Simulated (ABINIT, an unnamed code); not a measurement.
**Quasiparticle gap of AlP (F-43m) in ABINIT**

How does a plane-wave GW calculation on AlP (F-43m) run from the first input to the gap?

Calculated with ABINIT 10.8.3; PBE and many-body steps on it, plane waves.

**1. The starting structure**

Symmetry: F-43m, No. 216, cubic system. Conventional cell: a = 5.473 Å, b = 5.473 Å, c = 5.473 Å, α = 90.00°, β = 90.00°, γ = 90.00°. Nearest to Al lie 4 P at 2.37 Å. Nearest to P lie 4 Al at 2.37 Å. Farther neighbours are not listed.

The cell and positions are those that the Materials Project relaxed with its own functionals (PBE, PBE+U or r2SCAN), kept fixed.

**2. Ground state**

This step: ABINIT 10.8.3; DFT, PBE, plane waves, norm-conserving pseudopotentials.

The ground-state density comes first.

File run.abi:

```
acell 3*1.0 Angstrom
rprim 
  -0.000000000000 2.736483713000 2.736483713000
  2.736483713000 -0.000000000000 2.736483713000
  2.736483713000 2.736483713000 -0.000000000000
ntypat 2
znucl 13 15
natom 2
typat 1 2
xred 
  0.000000000000 0.000000000000 0.000000000000
  0.750000000000 0.750000000000 0.750000000000
pp_dirpath "pseudos"
pseudos "Al.upf, P.upf"
ecut 18
ngkpt 6 6 6
nshiftk 1
shiftk 0 0 0
kptopt 1
chksymbreak 0
nband 9
occopt 1
tolvrs 1e-10
nstep 60
prtwf 0
optforces 0
optstress 0
indata_prefix "in"
outdata_prefix "out"
tmpdata_prefix "tmp"
```

Command:

```sh
OMP_NUM_THREADS=1 mpirun -n 8 abinit run.abi > log
```

Numbers of over 12 decimals in the logs are rounded to 6 here.

What it wrote:

```text
.Version 10.8.3 of ABINIT. v10.8.2 released Aug 2026.

 Symmetries : space group F-4 3 m (#216); Bravais cF (face-center cubic)
================================================================================
 Values of the parameters that define the memory need of the present run
     intxc =       0    ionmov =       0      iscf =       7    lmnmax =       6
     lnmax =       6     mgfft =      30  mpssoang =       3    mqgrid =    3001
     natom =       2  nloc_mem =       1    nspden =       1   nspinor =       1
    nsppol =       1      nsym =      24    n1xccc =    2501    ntypat =       2
    occopt =       1   xclevel =       2
-    mband =           9        mffmem =           1         mkmem =           2
       mpw =        1018          nfft =       27000          nkpt =          16
================================================================================
  Rough estimation (10% accuracy) of disk space for files :
================================================================================

--------------------------------------------------------------------------------
------------- Echo of variables that govern the present computation ------------
--------------------------------------------------------------------------------
 -outvars: echo values of preprocessed input variables --------
            acell      1.8897261259E+00  1.8897261259E+00  1.8897261259E+00 Bohr

      chksymbreak           0
             ecut      1.80000000E+01 Hartree
-          fftalg         312

              ixc     -101130
              kpt      0.00000000E+00  0.00000000E+00  0.00000000E+00
                       1.66666667E-01  0.00000000E+00  0.00000000E+00
                       3.33333333E-01  0.00000000E+00  0.00000000E+00
                       5.00000000E-01  0.00000000E+00  0.00000000E+00
                       1.66666667E-01  1.66666667E-01  0.00000000E+00
                       3.33333333E-01  1.66666667E-01  0.00000000E+00
                       5.00000000E-01  1.66666667E-01  0.00000000E+00
                      -3.33333333E-01  1.66666667E-01  0.00000000E+00
                      -1.66666667E-01  1.66666667E-01  0.00000000E+00
   [... 5 further rows ...]
                      -3.33333333E-01  3.33333333E-01  1.66666667E-01
                      -3.33333333E-01  5.00000000E-01  1.66666667E-01
         kptrlatt        6    0    0      0    6    0      0    0    6
          kptrlen      4.38791275E+01
P           mkmem           2
            natom           2
            nband           9
            ngfft          30      30      30
             nkpt          16
            nstep          60
             nsym          24
           ntypat           2
              occ      2.000000  2.000000  2.000000  2.000000  0.000000  0.000000
[...]
optforces           0
        optstress           0
            prtwf           0
            rprim     -0.0000000000E+00  2.7364837130E+00  2.7364837130E+00
[...]
spgroup         216

           tolvrs      1.00000000E-10

             xred      0.0000000000E+00  0.0000000000E+00  0.0000000000E+00
[...]
znucl       13.00000   15.00000

================================================================================

 chkinp: Checking input parameters for consistency.

================================================================================
== DATASET  1 ==================================================================
-   mpi_nproc: 8, omp_nthreads: 1 (-1 if OMP is not activated)

--- !DatasetInfo
iteration_state: {dtset: 1, }
dimensions: {natom: 2, nkpt: 16, mband: 9, nsppol: 1, nspinor: 1, nspden: 1, mpw: 1018, }
cutoff_energies: {ecut:  18.0, pawecutdg:  -1.0, }
electrons: {nelect:   8.00000000E+00, charge:   0.00000000E+00, occopt:   1.00000000E+00, tsmear:   1.00000000E-02, }

 Real(R)+Recip(G) space primitive vectors, cartesian coordinates (Bohr,Bohr^-1):
 R(1)=  0.0000000  5.1712048  5.1712048  G(1)= -0.0966893  0.0966893  0.0966893
 R(2)=  5.1712048  0.0000000  5.1712048  G(2)=  0.0966893 -0.0966893  0.0966893
 R(3)=  5.1712048  5.1712048  0.0000000  G(3)=  0.0966893  0.0966893 -0.0966893
 Unit cell volume ucvol=  2.7657008E+02 bohr^3
 Angles (23,13,12)=  6.00000000E+01  6.00000000E+01  6.00000000E+01 degrees

 getcut: wavevector=  0.0000  0.0000  0.0000  ngfft=  30  30  30
         ecut(hartree)=     18.000   => boxcut(ratio)=   2.15028

--- Pseudopotential description ------------------------------------------------
- Al Generated using ONCVPSP code by D. R. Hamann
- 13.00000   3.00000  171031                  znucl, zion, pspdat
12 -101130 2 -1 1876                          pspcod,pspxc,lmax,lloc,mmax
     nproj     2     2     2
  pspatm : epsatm=    4.08140545
         --- l  ekb(1:nproj) -->
[...]
pspatm: atomic psp has been read  and splines computed

- P Generated using ONCVPSP code by D. R. Hamann
- 15.00000   5.00000  171031                  znucl, zion, pspdat
12 -101130 2 -1 1298                          pspcod,pspxc,lmax,lloc,mmax
     nproj     2     2     2
  pspatm : epsatm=    8.05910421
         --- l  ekb(1:nproj) -->
[...]
2   -3.154982   -0.827415
 pspatm: atomic psp has been read  and splines computed

   9.71240773E+01                                ecore*ucvol(ha*bohr**3)
--------------------------------------------------------------------------------

_setup2: Arith. and geom. avg. npw (full set) are    1007.847    1007.817

================================================================================

--- !BeginCycle
iteration_state: {dtset: 1, }
solver: {iscf: 7, nstep: 60, nline: 4, wfoptalg: 0, }
tolerances: {tolvrs: 1.00E-10, }

     iter   Etot(hartree)      deltaE(h)  residm     vres2
 ETOT  1  -9.271595    -9.272E+00 2.919E-02 3.310E+01
 ETOT  2  -9.287812    -1.622E-02 1.366E-03 1.595E+00
 ETOT  3  -9.288314    -5.019E-04 4.951E-04 1.189E-02
 ETOT  4  -9.288316    -1.892E-06 6.503E-05 9.839E-04
 ETOT  5  -9.288316    -1.088E-07 3.692E-05 4.285E-05
 ETOT  6  -9.288316    -3.505E-09 8.084E-05 2.728E-07
 ETOT  7  -9.288316    -2.047E-11 1.120E-05 4.872E-09
 ETOT  8  -9.288316    -3.926E-13 9.513E-05 2.872E-10
 ETOT  9  -9.288316    -8.882E-15 1.164E-05 5.557E-12

 At SCF step    9       vres2   =  5.56E-12 < tolvrs=  1.00E-10 =>converged.

--- !ResultsGS
iteration_state: {dtset: 1, }
comment   : Summary of ground state results
lattice_vectors:
- [ -0.0000000,   5.1712048,   5.1712048, ]
- [  5.1712048,  -0.0000000,   5.1712048, ]
- [  5.1712048,   5.1712048,  -0.0000000, ]
lattice_lengths: [   7.31319,    7.31319,    7.31319, ]
lattice_angles: [ 60.000,  60.000,  60.000, ] # degrees, (23, 13, 12)
lattice_volume:   2.7657008E+02
convergence: {deltae: -8.882E-15, res2:  5.557E-12, residm:  1.164E-05, diffor:  0.000E+00, }
etotal    :  -9.28831606E+00
entropy   :   0.00000000E+00
fermie    :   1.38700352E-01
cartesian_stress_tensor: null
pressure_GPa: null
xred      :
- [  0.0000E+00,   0.0000E+00,   0.0000E+00, Al]
- [  7.5000E-01,   7.5000E-01,   7.5000E-01,  P]
cartesian_forces: null
force_length_stats: {min: null, max: null, mean: null, }

 Integrated electronic density in atomic spheres:
 ------------------------------------------------
 Atom  Sphere_radius  Integrated_density
    1        2.00000          0.92277139
    2        2.00000          2.87110995
================================================================================

 ----iterations are completed or convergence reached----

 Mean square residual over all n,k,spin=   13.520E-08; max=  11.636E-06
 reduced coordinates (array xred) for    2 atoms
       0.000000000000      0.000000000000      0.000000000000
       0.750000000000      0.750000000000      0.750000000000
 rms dE/dt=  0.0000E+00; max dE/dt=  0.0000E+00; dE/dt below (all hartree)
    1       0.000000000000      0.000000000000      0.000000000000
    2       0.000000000000      0.000000000000      0.000000000000

 cartesian coordinates (angstrom) at end:
    1      0.000000     0.000000     0.000000
    2      4.104726     4.104726     4.104726
 length scales=  1.889726125908  1.889726125908  1.889726125908 bohr
              =  1.000000000000  1.000000000000  1.000000000000 angstroms
 prteigrs : about to open file out_EIG
 Fermi (or HOMO) energy (hartree) =   0.13870   Average Vxc (hartree)=  -0.33197
 Eigenvalues (hartree) for nkpt=  16  k points:
 kpt#   1, nband=  9, wtk=  0.00463, kpt=  0.0000  0.0000  0.0000 (reduced coord)
  -0.28277    0.13870    0.13870    0.13870    0.25714    0.30584    0.30584    0.30584
   0.46234
 prteigrs : prtvol=0 or 1, do not print more k-points.

--- !EnergyTerms
iteration_state     : {dtset: 1, }
comment             : Components of total free energy in Hartree
kinetic             :  3.38843243021804E+00
hartree             :  9.28254926937719E-01
xc                  : -3.14767749432596E+00
Ewald energy        : -8.69929725170264E+00
psp_core            :  3.51173475061541E-01
local_psp           : -3.51365468136578E+00
non_local_psp       :  1.40445253810723E+00
total_energy        : -9.28831605706986E+00
total_energy_eV     : -2.52747955803675E+02
band_energy         : -1.92329698213354E-01

== END DATASET(S) ==============================================================
================================================================================

 -outvars: echo values of variables after computation  --------
           etotal     -9.2883160571E+00
            nband           9
             nkpt          16
          spgroup         216
 [... the other variables as echoed above ...]

 Calculation completed.
```

Run time: 2.5 s. Hardware: 8 MPI ranks of Arm Neoverse V2, shared host; peak memory 0.07 GiB; 19 s of CPU time.

This step gave:

| Property | Result |
| --- | --- |
| total energy | -252.7480 eV |
| gap | 1.588 eV |
| k of the valence top | 0, 0, 0 |
| k of the conduction bottom | 0.5, 0.5, 0 |
| least direct gap | 3.223 eV |

The gap is indirect, with the least direct gap 1.64 eV higher.

(Part 1 of 3 ends here.)

[Paths, hosts, dates, memory and timing lines, banners, echoed tables and standing remarks are left out of the program output.]

[Logs are printed without paths, hosts, clocks, repeated set-up lines and the standing remarks that a program may print on its own settings, such as how far it seeks lower states.]

[Runs of the session that timed out or met a known fault of the program may be left out.]

[Hosts, paths, dates, database ids (printed as entryN), source tags and the programs' standing remarks are cut or masked in the printed files.]

[G0W0 gaps are taken among the corrected bands and points alone; a level outside them can change the order at an edge.]

[Where the unnamed code stands beside ABINIT at settings called matched, ABINIT's density can come from a denser mesh and the files from another edition; pairs whose starting gaps differed by over 0.03 eV were left out, so agreement reads better than it is.]
